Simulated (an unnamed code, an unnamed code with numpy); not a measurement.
# Electron–phonon renormalisation of the gap of CdS, part 2 of 2

Wanted: the zero-point renormalisation and temperature dependence of the gap of CdS. The cell was relaxed beforehand at this level; its volume lies 3.9 % under that of the starting entry.

unnamed code; DFT LDA, scalar-relativistic, plane waves, PAW; PAW set soft_1.

So far, gap on the ground-state mesh (eV): step 2 (tighter thresholds) 0.947; step 3 (effective masses) 0.947; step 4 (zone-centre phonons and dielectric response) 0.947; step 5 (phonons) 0.947; step 10 (another volume, V/V0 0.985) 0.978.

### Step 11. Band edges at this volume, V/V0 0.985

input.yaml reads:

```yaml
crystal:
  lattice:
    - [0.0, 2.8639694163, 2.8639694163]
    - [2.8639694163, 0.0, 2.8639694163]
    - [2.8639694163, 2.8639694163, 0.0]
  atoms:
    - { symbol: Cd, position: [0.0, 0.0, 0.0] }
    - { symbol: S, position: [0.75, 0.75, 0.75] }
kpoints:
  mp_grid: { grid: [9, 9, 9] }
hamiltonian:
  xc: lda
  pseudopotentials: { kind: paw, paw: { folder: soft_1 }, xc_functional: pbe }
scf:
  occupations: { method: gaussian, width: 0.01 }
  n_extra_bands: 8
output:
  eigenvalues: true
  eigenstates: { kpoints: [[0.0, 0.0, 0.0], [0.0, 0.0, 0.0]] }
checkpoint:
  read: start.run
  write: ck
  compress: false
  write_wavefunctions: false
  write_every: 100000
```

Run with:

```sh
$ dft run input.yaml --threads 4 --pin off --max-ram 10240MiB --backend cpu --events-out ev --progress --plain --runs-dir out
```

Elapsed: 1 s, on 4 threads of Arm Neoverse V1, shared host; peak memory 0.32 GiB; 3.1 s of CPU time.

From the run's Fermi level; bands 1 to 13 are filled. Levels at the listed points:

| k1 | k2 | k3 | band 11 (eV) | band 12 (eV) | band 13 (eV) | band 14 (eV) | band 15 (eV) | band 16 (eV) |
| --- | --- | --- | --- | --- | --- | --- | --- | --- |
| 0 | 0 | 0 | -0.4891 | -0.4891 | -0.4891 | 0.489 | 5.826 | 5.826 |
| 0 | 0 | 0 | -0.4891 | -0.4891 | -0.4891 | 0.489 | 5.826 | 5.826 |

### Step 12. Phonons, V/V0 0.985

input.yaml, the sections that differ from step 11:

```yaml
scf:
  occupations: { method: fixed }
output:
  eigenvalues: true
phonons:
  method: dfpt
  qmesh: [3, 3, 3]
  temperatures: { t_max: 1000, t_step: 50 }
  qpath:
    path:
      - [[0.0, 0.0, 0.0], [-0.5, -0.5, 0.0], [-0.375, -0.375, 0.25]]
      - [[-0.375, 0.0, 0.375], [0.0, 0.0, 0.0], [0.0, 0.0, 0.5], [-0.5, -0.25, 0.25], [-0.5, -0.5, 0.0]]
    npoints: 10
# crystal, kpoints, hamiltonian: as in step 11
# checkpoint: removed
```

The job ended after 83 s (4 threads; peak memory 1.1 GiB; 5.3 min of CPU time).

### Step 13. Another volume, V/V0 1.015

The cell differs from the one that the last finished run ended in (a 4.050 → 4.091 Å, b 4.050 → 4.091 Å, c 4.050 → 4.091 Å).

input.yaml, the sections that differ from step 12:

```yaml
crystal:
  lattice:
    - [0.0, 2.8927549574, 2.8927549574]
    - [2.8927549574, 0.0, 2.8927549574]
    - [2.8927549574, 2.8927549574, 0.0]
  atoms:
    - { symbol: Cd, position: [0.0, 0.0, 0.0] }
    - { symbol: S, position: [0.75, 0.75, 0.75] }
output:
  forces: true
  stress: true
  eigenvalues: true
# kpoints, hamiltonian, scf: as in step 12
# phonons: removed
```

The job ended after 0.95 s (4 threads; peak memory 0.31 GiB).

This step gave:

| Property | Result |
| --- | --- |
| free energy | -8988.6999 eV |
| pressure | -0.9767 GPa |
| volume per atom | 24.21 Å³/atom |
| gap on the ground-state mesh | 0.9160 eV |
| direct gap on the ground-state mesh | 0.9160 eV |

For the gap on the ground-state mesh, step 10 gave 0.978 eV; this run, with V/V0 1.015, gives 0.916 eV.

### Step 14. Band edges at this volume, V/V0 1.015

input.yaml, the sections that differ from step 13:

```yaml
scf:
  occupations: { method: gaussian, width: 0.01 }
  n_extra_bands: 8
output:
  eigenvalues: true
  eigenstates: { kpoints: [[0.0, 0.0, 0.0], [0.0, 0.0, 0.0]] }
checkpoint:
  read: start.run
  write: ck
  compress: false
  write_wavefunctions: false
  write_every: 100000
# crystal, kpoints, hamiltonian: as in step 13
```

The job ended after 1 s (4 threads; peak memory 0.32 GiB).

From the run's Fermi level; bands 1 to 13 are filled. Levels at the listed points:

| k1 | k2 | k3 | band 11 (eV) | band 12 (eV) | band 13 (eV) | band 14 (eV) | band 15 (eV) | band 16 (eV) |
| --- | --- | --- | --- | --- | --- | --- | --- | --- |
| 0 | 0 | 0 | -0.4581 | -0.4581 | -0.4581 | 0.4579 | 5.871 | 5.871 |
| 0 | 0 | 0 | -0.4581 | -0.4581 | -0.4581 | 0.4579 | 5.871 | 5.871 |

### Step 15. Phonons, V/V0 1.015

input.yaml, the sections that differ from step 14:

```yaml
scf:
  occupations: { method: fixed }
output:
  eigenvalues: true
phonons:
  method: dfpt
  qmesh: [3, 3, 3]
  temperatures: { t_max: 1000, t_step: 50 }
  qpath:
    path:
      - [[0.0, 0.0, 0.0], [-0.5, -0.5, 0.0], [-0.375, -0.375, 0.25]]
      - [[-0.375, 0.0, 0.375], [0.0, 0.0, 0.0], [0.0, 0.0, 0.5], [-0.5, -0.25, 0.25], [-0.5, -0.5, 0.0]]
    npoints: 10
# crystal, kpoints, hamiltonian: as in step 14
# checkpoint: removed
```

Wall time 84 s (4 threads); peak memory 1.2 GiB.

LO-TO term included. The phonon branches at the labelled points (cm⁻¹):

| point | branch 1 | branch 2 | branch 3 | branch 4 | branch 5 | branch 6 |
| --- | --- | --- | --- | --- | --- | --- |
| Γ | 0 | 0 | 0 | 237 | 237 | 291 |
| halfway | 44 | 44 | 103 | 259 | 259 | 289 |
| X | 62 | 62 | 148 | 280 | 280 | 296 |
| halfway | 61 | 66 | 146 | 278 | 282 | 296 |
| U | 57 | 73 | 140 | 273 | 282 | 296 |
| jump to K | 57 | 73 | 140 | 273 | 282 | 296 |
| halfway | 31 | 62 | 105 | 250 | 262 | 292 |
| Γ | 0 | 0 | 0 | 237 | 237 | 291 |
| halfway | 31 | 31 | 101 | 248 | 248 | 294 |
| L | 48 | 48 | 135 | 257 | 257 | 302 |
| halfway | 53 | 69 | 134 | 265 | 272 | 299 |
| W | 66 | 69 | 139 | 278 | 280 | 295 |
| halfway | 64 | 65 | 144 | 280 | 280 | 295 |
| X | 62 | 62 | 148 | 280 | 280 | 296 |

For the highest frequency, step 5 gave 308 cm⁻¹; this run, with V/V0 1.015, gives 302 cm⁻¹ (-2 %).

### Step 16. Thermal expansion and the gap

Mode Grüneisen parameters and the bulk modulus give the expansion, and the volume potential turns it into a shift of the gap.

This step: DFT LDA, scalar-relativistic, plane waves, PAW; PAW set soft_1 (unnamed code with numpy post-processing).

Numbers from this step:

```yaml
bulk_modulus: 68.1 GPa
mean_grueneisen: 0.388
volume_deformation_potential_of_the_gap: -2.068 eV
```

Modes matched by rank; isotropic. Lattice part, by row:

| T (K) | dV/V from the static cell (%) | volume expansion (1e-6/K) | gap shift (meV) |
| --- | --- | --- | --- |
| 0 | 0.408 | - | -8.4 |
| 100 | 0.332 | -5.14 | -6.9 |
| 200 | 0.334 | 3.91 | -6.9 |
| 300 | 0.39 | 6.94 | -8.1 |
| 400 | 0.467 | 8.17 | -9.6 |
| 600 | 0.641 | 9.1 | -13.3 |
| 800 | 0.827 | 9.44 | -17.1 |

### Step 17. Results

| Item | Value |
| --- | --- |
| gap shift at 0 K, 3×3×3 cells (54 atoms) | -13 meV ± 2 |
| gap shift at 300 K, 3×3×3 cells (54 atoms) | -30 meV ± 5 |
| gap shift at 600 K, 3×3×3 cells (54 atoms) | -70 meV ± 8 |
| shift by zero-point expansion | -8 meV |
| further shift by expansion from 0 to 300 K | 0 meV |

In words: Zero-point motion shifts the gap of CdS by about -13 meV in a supercell of 54 atoms. From 0 to 600 K the vibrations narrow the gap by 57 meV at fixed cell. The crystal is polar: long-wave LO modes that the supercell lacks would add about -39 meV at 0 K by a Fröhlich model. The method is adiabatic and samples the harmonic distribution with a few configurations. The expansion comes from force constants on a 3×3×3 mesh. Spin–orbit coupling is left out, which can shift and split bands of the heavier elements. The PAW files were made for PBE, whichever functional acts on the valence electrons.

[Launcher and loader lines and one remark on files are left out of these logs.]

[Logs are printed without paths, hosts, clocks, repeated set-up lines and the standing remarks that a program may print on its own settings, such as how far it seeks lower states.]

[Hosts, paths, dates, database ids (printed as entryN), source tags and the programs' standing remarks are cut or masked in the printed files.]
